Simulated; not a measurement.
# The interstitial Cu_i (void) in LiF (Fm-3m) at charge 0, part 2 of 2

How does the lattice of LiF (Fm-3m) respond to Cu_i (void) at charge 0, and which states lie at the filling edge? The model is a cell of 54 host atoms with 1 Cu put in.

Plane-wave PAW DFT, PBEsol; relaxation and single points of a defect supercell.

So far: Set-up; Geometry, PBEsol.

**3. Single point on the relaxed structure**

Level of this step: plane-wave PAW DFT, PBEsol; single point of a neutral defect supercell on the structure relaxed with PBEsol; PAW set soft_1.

The relaxed structure is kept and the sampling changed to a 2×2×2 shifted mesh. This run also reports how far each state near the gap is spread, and the spin density at the nuclei.

The sampling is now a 2×2×2 shifted mesh.

q0_M1.point/input.yaml

```yaml
crystal:
  checkpoint: "../q0_M1.relax.run"
  host: checkpoint
basis:
  ecutwfc: 420
  xc_grid: 2
hamiltonian:
  xc: pbesol
  pseudopotentials: { kind: paw, paw: { folder: soft_1 }, xc_functional: pbe }
kpoints:
  mp_grid: { grid: [2, 2, 2], shift: [0.5, 0.5, 0.5] }
magnetization:
  spin_polarized: true
  initial_magnetization: 1
  spin_locking: { lock_magnetization: hard }
scf:
  occupations: { method: fermi_dirac, width: 0.01 }
  max_iter: 80
output:
  forces: true
  eigenvalues: true
  charged_corrections:
    epsilon: 2.09
    static_epsilon: 9.46
    defect_position: [0.083333, 0.75, 0.75]
  eigenstates: { localisation: true }
  populations: true
  efg: {}
  band_densities: [{ bands: [v1, v1] }, { bands: [c1, c1] }]
  write_density: true
  write_potential: true
  volumetric_format: npy
checkpoint:
  read: "../q0_M1.relax.run"
  write: "../q0_M1.point.run"
  compress: false
  write_wavefunctions: false
  write_every: 100000
```

Command:

```bash
dft run input.yaml --threads 4 --pin off --max-ram 7536MiB --backend cpu --events-out ev --progress --plain --runs-dir out
```

Numbers of over 12 decimals in the logs are rounded to 6 here.

The program printed:

```text
[...]
crystal.checkpoint: the structure is that of <dir>, a `relax` run, at its step 7: its result, under pbesol at a charge of 0 e; 55 atoms read, 0 with a starting moment; crystal.structure_sha256 for this input is
[...]
Crystal: 55 atoms, lattice volume = 434.138 Å³
Basis set: ecut = 420 eV, 8441 PW (Γ), exchange–correlation on 120×120×120 points (8 copies of the dense FFT grid, shifted against one another)
Bands: 200, of which v1, the nominal top of the filled ones, is band 145 counted from 1 (144 counted from 0)
Symmetry: 1 space group operations
[...]
k-points: 4 of 8 (time reversal used)
[...]
Stability of the state it starts from, as read at its close in the collinear treatment: not read negative (Ritz values of 1 − χ₀K, real part plus size of imaginary part, from 1.0 to 1.3, by its mixing steps under no symmetry); [...]
Starting moments: Σ|m| = 1 μB on 55 of 55 sites; this step starts from the density that it was given
[...]
iter 1 solved again at ethr=7.45e-7 eV; its pass at ethr=3.10e-3 eV (dr2=2.15e-3 eV) is discarded
[...]
SCF iter   9: F=-33757.950451 eV  HF=-33757.950451 eV  |F-HF|=5.17e-10  |Δ(HF+E_count)|=   3.51e-9  Δρ=3.14e-7 (↑3.09e-7 ↓3.14e-7)  dr2=1.15e-9  dr2_m=2.64e-11  M=1.000 μB ∫|m|=1.051 μB  ethr=3.67e-12  ⟨swp⟩=5.5  Hψ=5818  notcnv=0
SCF 1 converged in 9 iterations: F = -33757.950451 eV  dr2 = 1.15e-9
[...]
SCF converged after 9 iterations
[...]
Magnetization: 1.0000 μB (145.0000 up, 144.0000 down)
Absolute magnetization: 1.1028 μB (∫|ρ↑−ρ↓|, with the PAW one-centre terms)
[...]
Per-site moments (μB) at R_I (Å): [(0.000767178, 0.759051), (0.00158913, 0.802628), (0.00075183, 0.760404), [... 52 left out ...]
Free energy (F): -33757.950451 eV
[...]
Internal energy: -33757.950451 eV  (E = F + TS)
E sigma→0 (E₀):  -33757.950451 eV
Fermi energy:    8.415756 (↑ 9.592709, ↓ 7.103391) eV
[...]
--- Forces (eV/Å), atoms counted from 1 ---
  atom   1  Li    -0.00265627    -0.00245595    -0.00263930
  atom   2  F     -0.01253996     0.00077673     0.00060267
  [... 2 atoms left out ...]
  atom   5  Li    -0.01832111     0.01385573    -0.01708500
  [... 6 atoms left out ...]
  atom  12  F     -0.01858551     0.02349011    -0.01496991
  atom  13  Li    -0.01839931    -0.01789539     0.01401753
  [... 2 atoms left out ...]
  atom  16  F     -0.01733680    -0.01505556     0.02396532
  atom  17  Li     0.00925181     0.00992562     0.01054133
  atom  18  F      0.01503794     0.01905428     0.01979315
  [... 16 atoms left out ...]
  atom  35  Li     0.01205687    -0.01786831    -0.01745177
  [... 1 atom left out ...]
  atom  37  Li    -0.00171352     0.00352502     0.00319244
  [... 16 atoms left out ...]
  atom  54  F      0.02380617    -0.01880094    -0.01746625
  atom  55  Cu    -0.00391076    -0.00359365    -0.00389286
  max |Σ_I F_I| component: 4.10e-6 eV/Å
--- PAW observables at the nuclei: V_zz in 10²¹ V/m², potentials from the cell's mean, atoms counted from 1 ---
  [... 8 lines on atoms farther from the defect left out ...]
  atom   5  Li V_zz =    +0.042434   η = 0.0262   by run symmetry: allowed
            electrostatic potential = -167.370199 V   contact ρ = 93.235543 e/Å³   contact ρ_s (e/Å³): all electrons +0.198149, valence +0.197418
  [... 12 lines on atoms farther from the defect left out ...]
  atom  12  F  V_zz =    +1.525930   η = 0.0075   by run symmetry: allowed
[...]
atom  13  Li V_zz =    +0.042524   η = 0.0254   by run symmetry: allowed
[...]
atom  16  F  V_zz =    +1.526184   η = 0.0081   by run symmetry: allowed
[...]
atom  17  Li V_zz =    +0.039791   η = 0.0034   by run symmetry: allowed
[...]
atom  18  F  V_zz =    +1.589556   η = 0.0004   by run symmetry: allowed
[...]
atom  35  Li V_zz =    +0.042081   η = 0.0209   by run symmetry: allowed
[...]
atom  37  Li V_zz =    -0.090421   η = 0.0724   by run symmetry: allowed
[...]
atom  54  F  V_zz =    +1.529745   η = 0.0093   by run symmetry: allowed
[...]
atom  55  Cu V_zz =    -0.369629   η = 0.0332   by run symmetry: allowed
[...]
--- Band table (eV; the first three rows and the last of 8) ---
[...]
[... further k-points left out ...]
--- Löwdin populations: 55 sites ---
  site symbol       q [e]    m [muB]
     0     Li      2.2237     0.0045
     1      F      7.7216     0.0020
  [... 2 atoms left out ...]
     4     Li      2.2629     0.0397
  [... 6 atoms left out ...]
    11      F      7.7017     0.0485
    12     Li      2.2629     0.0397
  [... 2 atoms left out ...]
    15      F      7.7017     0.0485
    16     Li      2.2621     0.0390
    17      F      7.7010     0.0509
  [... 16 atoms left out ...]
    34     Li      2.2630     0.0398
  [... 1 atom left out ...]
    36     Li      2.2236     0.0045
  [... 16 atoms left out ...]
    53      F      7.7017     0.0485
    54     Cu     18.7280     0.4949
  spilling = 0.005990 (of n_electrons = 289.000000)
--- Band densities, each state counted as filled ---
  window                                       electrons  max residual (eV)  cut levels
  bands: [v1, v1]                    1.000000 + 1.000000             3.0e-4           0
  bands: [c1, c1]                    1.000000 + 1.000000             2.0e-4           0
```

Wall time 56 s (4 threads of Arm Neoverse V2, shared host); peak memory 2.1 GiB; 3.5 min of CPU time.

Under PBEsol at a 2×2×2 shifted mesh the largest force component on this structure is 0.02 eV/Å.

From eigenstates.tsv, first k-point; energies on the run's zero. The participation number counts the atoms that a state is spread over, of 55; bands count from 0.

| spin | band | energy (eV) | occupation | participation | largest share on | share |
| --- | --- | --- | --- | --- | --- | --- |
| down | 138 | 1.544 | 1.00 | 12.6 | F14 | 0.13 |
| down | 139 | 5.312 | 1.00 | 1.2 | Cu55 | 0.92 |
| down | 140 | 5.312 | 1.00 | 1.2 | Cu55 | 0.92 |
| down | 141 | 5.527 | 1.00 | 1.3 | Cu55 | 0.87 |
| down | 142 | 5.533 | 1.00 | 1.3 | Cu55 | 0.87 |
| down | 143 | 5.533 | 1.00 | 1.3 | Cu55 | 0.87 |
| down | 144 | 8.655 | 0.00 | 8.2 | Cu55 | 0.29 |
| down | 145 | 11.092 | 0.00 | 49.8 | F46 | 0.03 |
| down | 146 | 11.669 | 0.00 | 38.7 | Cu55 | 0.06 |
| down | 147 | 11.790 | 0.00 | 24.9 | Cu55 | 0.10 |
| down | 148 | 11.791 | 0.00 | 24.9 | Cu55 | 0.10 |
| up | 139 | 5.204 | 1.00 | 1.2 | Cu55 | 0.91 |
| up | 140 | 5.204 | 1.00 | 1.2 | Cu55 | 0.91 |
| up | 141 | 5.404 | 1.00 | 1.3 | Cu55 | 0.86 |
| up | 142 | 5.411 | 1.00 | 1.3 | Cu55 | 0.86 |
| up | 143 | 5.411 | 1.00 | 1.3 | Cu55 | 0.86 |
| up | 144 | 8.066 | 1.00 | 7.8 | Cu55 | 0.29 |
| up | 145 | 11.009 | 0.00 | 48.2 | Cu55 | 0.04 |
| up | 146 | 11.459 | 0.00 | 34.7 | Cu55 | 0.08 |
| up | 147 | 11.462 | 0.00 | 17.7 | Cu55 | 0.14 |
| up | 148 | 11.462 | 0.00 | 17.7 | Cu55 | 0.14 |
| up | 149 | 12.141 | 0.00 | 45.3 | F46 | 0.05 |

Under PBEsol at the first k-point of a 2×2×2 shifted mesh, the highest filled state is spin up, spread over 8 of 55 atoms, and the lowest empty one, 0.59 eV above it, is spin down, spread over 8 of 55 atoms.

Löwdin populations of the atoms near the centre, and their excess over far atoms of the same element, which can also hold differences between inequivalent host sites (the log counts sites from 0):

```csv
atom,distance from the centre (Å),electrons,excess
Cu55,0.02,18.728,-
F54,2.08,7.702,-0.019
F12,2.08,7.702,-0.019
F16,2.09,7.702,-0.019
F18,2.09,7.701,-0.019
Li17,2.17,2.262,0.042
Li13,2.18,2.263,0.042
Li5,2.19,2.263,0.042
```

The largest moments in the atoms' spheres: Cu55 0.08, F18 0.05, F16 0.05, F54 0.05, F12 0.05, Li17 0.02 μB.

Contact couplings A = (2/3) μ0 ge μB gN μN ρs / (2S h), for each element's most abundant magnetic isotope:

| atom | isotope | distance from the centre (Å) | contact spin density (e/Å³) | A (MHz) |
| --- | --- | --- | --- | --- |
| Cu55 | 63Cu | 0.02 | 32.2 | 5659.3 |
| F18 | 19F | 2.09 | 1.77 | 1103.7 |
| F54 | 19F | 2.08 | 1.72 | 1071.8 |
| F16 | 19F | 2.09 | 1.72 | 1071.6 |
| F12 | 19F | 2.08 | 1.72 | 1071.3 |
| Li35 | 7Li | 2.19 | 0.198 | 51.1 |
| Li5 | 7Li | 2.19 | 0.198 | 51.0 |
| Li13 | 7Li | 2.18 | 0.198 | 51.0 |
| Li17 | 7Li | 2.17 | 0.197 | 50.7 |
| F42 | 19F | 3.37 | 0.0545 | 34.0 |

Spin density in the ac plane at fractional y = 0.750, through the centre, with atoms of Cu within 0.45 Å of it.

Values in e/Å³, 13 rows by 16 columns, each cell a mean:
```
 0.033  0.012  0.000  0.000  0.001  0.001  0.000  0.000  0.000  0.000  0.001  0.001  0.000  0.001  0.012  0.033
 0.055  0.038  0.009  0.003  0.000  0.001  0.000  0.000  0.000  0.000  0.000  0.001  0.000  0.003  0.005  0.038
-0.011 -0.011  0.011  0.015  0.002  0.001  0.001  0.000  0.000  0.000  0.000  0.001  0.001  0.001  0.006  0.027
 0.034 -0.011 -0.011  0.053  0.029  0.008  0.002  0.000  0.000  0.000  0.000  0.000  0.001  0.002  0.012  0.042
 0.049  0.037  0.018  0.049  0.042  0.016  0.002  0.000  0.000  0.000  0.000  0.000  0.000  0.000  0.004  0.021
 0.012  0.014  0.006  0.008  0.014  0.011  0.002  0.000  0.000  0.000  0.000  0.000  0.000  0.000  0.000  0.003
 0.001  0.002  0.000  0.003  0.000  0.002  0.002  0.000  0.000  0.000  0.000  0.000  0.000  0.000  0.000  0.000
 0.000  0.001  0.001  0.000  0.000  0.001  0.001  0.000  0.000  0.000  0.000  0.000  0.000  0.000  0.000  0.000
 0.000  0.000  0.000  0.001  0.001  0.001  0.001  0.000  0.000  0.000  0.000  0.000  0.000  0.000  0.000  0.000
 0.000  0.000  0.000  0.000  0.000  0.000  0.000  0.000  0.000  0.000  0.000  0.000  0.000  0.000  0.000  0.000
 0.000  0.000  0.000  0.000  0.000  0.000  0.000  0.000  0.000  0.000  0.000  0.000  0.000  0.000  0.000  0.000
 0.001  0.001  0.000  0.000  0.000  0.000  0.000  0.000  0.000  0.000  0.000  0.000  0.001  0.000  0.000  0.000
 0.006  0.002  0.001  0.001  0.000  0.000  0.000  0.000  0.000  0.000  0.001  0.001  0.001  0.003  0.006  0.007
```
Columns run along a (8.5 Å), rows up along c (8.5 Å). Atoms in or near the plane, at fractional coordinates: Cu at (0.08, 0.75).

Electrostatic potential energy in the ac plane at fractional y = 0.750, through the centre, with atoms of Cu within 0.45 Å of it. With pseudopotentials it is smooth inside the atoms' cores, unlike the true potential.

Ten even steps from '_' (-19 eV) to '@' (9 eV), each cell a mean:
```
%%@@@@@@@@%%**====%%@@@@@@%%**--++%%@@@@@@@@%%%%
%%@@@@@@%%%%%%****##@@%%##%%%%****%%%%%%@@@@@@%%
**##%%@@%%**%%%%%%%%@@**::==%%%%%%%%%%**##@@@@%%
....--##@@##%%@@@@@@@@##::..##@@@@@@@@%%##@@@@++
______..##@@@@@@@@@@@@@@##++##@@@@@@@@@@@@@@@@==
________::%%@@@@@@@@@@@@@@%%%%@@@@@@@@@@@@@@@@**
--________##@@@@@@@@@@@@@@%%####%%@@@@@@@@@@@@%%
##--______**%%%%%%%%@@@@@@%%++==**%%@@@@@@%%%%%%
%%%%++--++%%%%%%####%%@@@@%%**--==##@@@@@@%%####
%%@@@@@@@@@@@@%%####%%%%%%%%%%**++##%%%%%%%%####
%%@@@@@@@@@@@@@@%%%%%%**::--%%%%%%%%%%++::++%%%%
@@@@@@@@####@@@@@@@@@@%%--..**@@@@@@@@##::::##@@
@@@@@@@@%%++%%@@@@@@@@@@%%++##@@@@@@@@@@##++%%@@
@@@@@@@@@@%%%%@@@@@@@@@@@@%%%%@@@@@@@@@@@@%%%%@@
%%@@@@@@@@%%%%%%@@@@@@@@@@%%##%%@@@@@@@@@@%%##%%
**%%@@@@@@%%**++##@@@@@@@@%%++++##@@@@@@@@%%**==
==##@@@@@@%%**==++%%@@@@@@%%++--++%%@@@@@@%%**--
++##%%%%##%%%%**++##@@%%##%%%%++++##%%##**%%%%**
%%%%%%++..==%%%%%%%%@@**..--%%%%%%%%%%++..==%%%%
@@@@@@%%::..##@@@@@@@@%%--..##@@@@@@@@%%--::##@@
@@@@@@@@%%**%%@@@@@@@@@@%%**%%@@@@@@@@@@%%**%%@@
@@@@@@@@@@@@@@@@@@@@@@@@@@%%@@@@@@@@@@@@@@%%%%%%
%%@@@@@@@@%%##%%%%@@@@@@@@%%##%%@@@@@@@@@@%%####
%%@@@@@@@@%%**++##@@@@@@@@%%++++##@@@@@@@@%%####
```
Columns run along a (8.5 Å; values clipped at the 3rd and 97th percentile), rows up along c (8.5 Å). Atoms in or near the plane, at fractional coordinates: Cu at (0.08, 0.75).

Valence density in the ac plane at fractional y = 0.750, through the centre, with atoms of Cu within 0.45 Å of it. It is the smooth field of the valence electrons, not physical close to the nuclei.

Values in e/Å³, 13 rows by 16 columns, each cell a mean:
```
 0  0  0  1  0  0  0  0  0  0  0  0  1  0  0  0
 1  1  0  1  1  0  0  1  2  1  0  0  1  1  0  0
 9 22  3  0  0  0  0  0  1  1  0  0  0  0  0  1
 4 31 13  1  0  0  0  0  0  0  0  0  0  0  0  0
 0  1  1  0  0  0  0  0  0  0  0  0  0  0  0  0
 0  0  0  0  0  0  0  1  1  1  0  0  1  1  1  0
 0  0  0  1  1  0  0  0  1  1  0  0  0  1  1  0
 0  0  0  0  0  0  0  0  0  0  0  0  0  0  0  0
 0  0  0  0  0  0  0  0  0  0  0  0  0  0  0  0
 0  0  1  1  0  0  0  1  1  0  0  0  0  1  1  0
 0  0  1  2  1  0  0  1  2  1  0  0  0  1  1  0
 0  0  0  1  0  0  0  0  0  1  0  0  0  0  0  0
 0  0  0  0  0  0  0  0  0  0  0  0  0  0  0  0
```
Columns run along a (8.5 Å), rows up along c (8.5 Å). Atoms in or near the plane, at fractional coordinates: Cu at (0.08, 0.75).

From the caveats of place-levels on the PBEsol run of this state at a 2×2×2 shifted mesh, each cut to its opening words:

- charge 0 (1 μB): its alignment with the host at atomic sites is doubtful: the mean over the far sites moves by +0.0508 eV from their farther parts to their nearer, more than [...]

**4. Outcome**

```json
{
 "charge": "0",
 "total moment": "1.00 μB, locked in the input",
 "energy gained in the first finished relaxation of this state as set up": "8.20 eV, from the start as set up",
 "largest displacement from the places given at the start": "0.46 Å",
 "neighbours of Cu55": "F 2.07, F 2.09, F 2.09, F 2.09, Li 2.18, Li 2.18, Li 2.18, Li 2.19 Å",
 "highest filled state at the first k-point": "spin up, spread over 8 of 55 atoms",
 "lowest empty state at the first k-point": "0.59 eV above it, spin down, spread over 8 of 55 atoms",
 "largest contact hyperfine coupling": "5659 MHz (63Cu, Cu55)"
}
```

**Reading.** At charge 0 the cell relaxes by 8.20 eV from its start (a figure that depends in part on that start) in its first finished relaxation; after the last one (PBEsol) atoms stand up to 0.46 Å from the places given at the start; at the first k-point the highest filled state is spread over 8 of 55 atoms and the lowest empty one lies 0.59 eV above it. place-levels (PBEsol) holds charge 0 at 1 μB, and puts (+1/0) at 6.92 eV above the valence top, with a gap of 9.06 eV. The energy fell by 8.199 eV from the randomly displaced start; against the sites as typed, Li5 ends farthest off, by 0.46 Å, once the mean shift is taken out. Keep in mind: the images are only 8.5 Å apart; PBEsol makes the gap too small and tends to spread out bound carriers.

[Logs are printed without paths, hosts, clocks, repeated set-up lines and the standing remarks that a program may print on its own settings, such as how far it seeks lower states.]

[Hosts, paths, dates, database ids (printed as entryN), source tags and the programs' standing remarks are cut or masked in the printed files.]

[A defect's name tells the site on which it was built; relaxed atoms can leave that site.]

[For some hosts the program warned that the k-mesh of the response run may be too coarse for force constants and the static dielectric constant; such warnings are not shown here.]
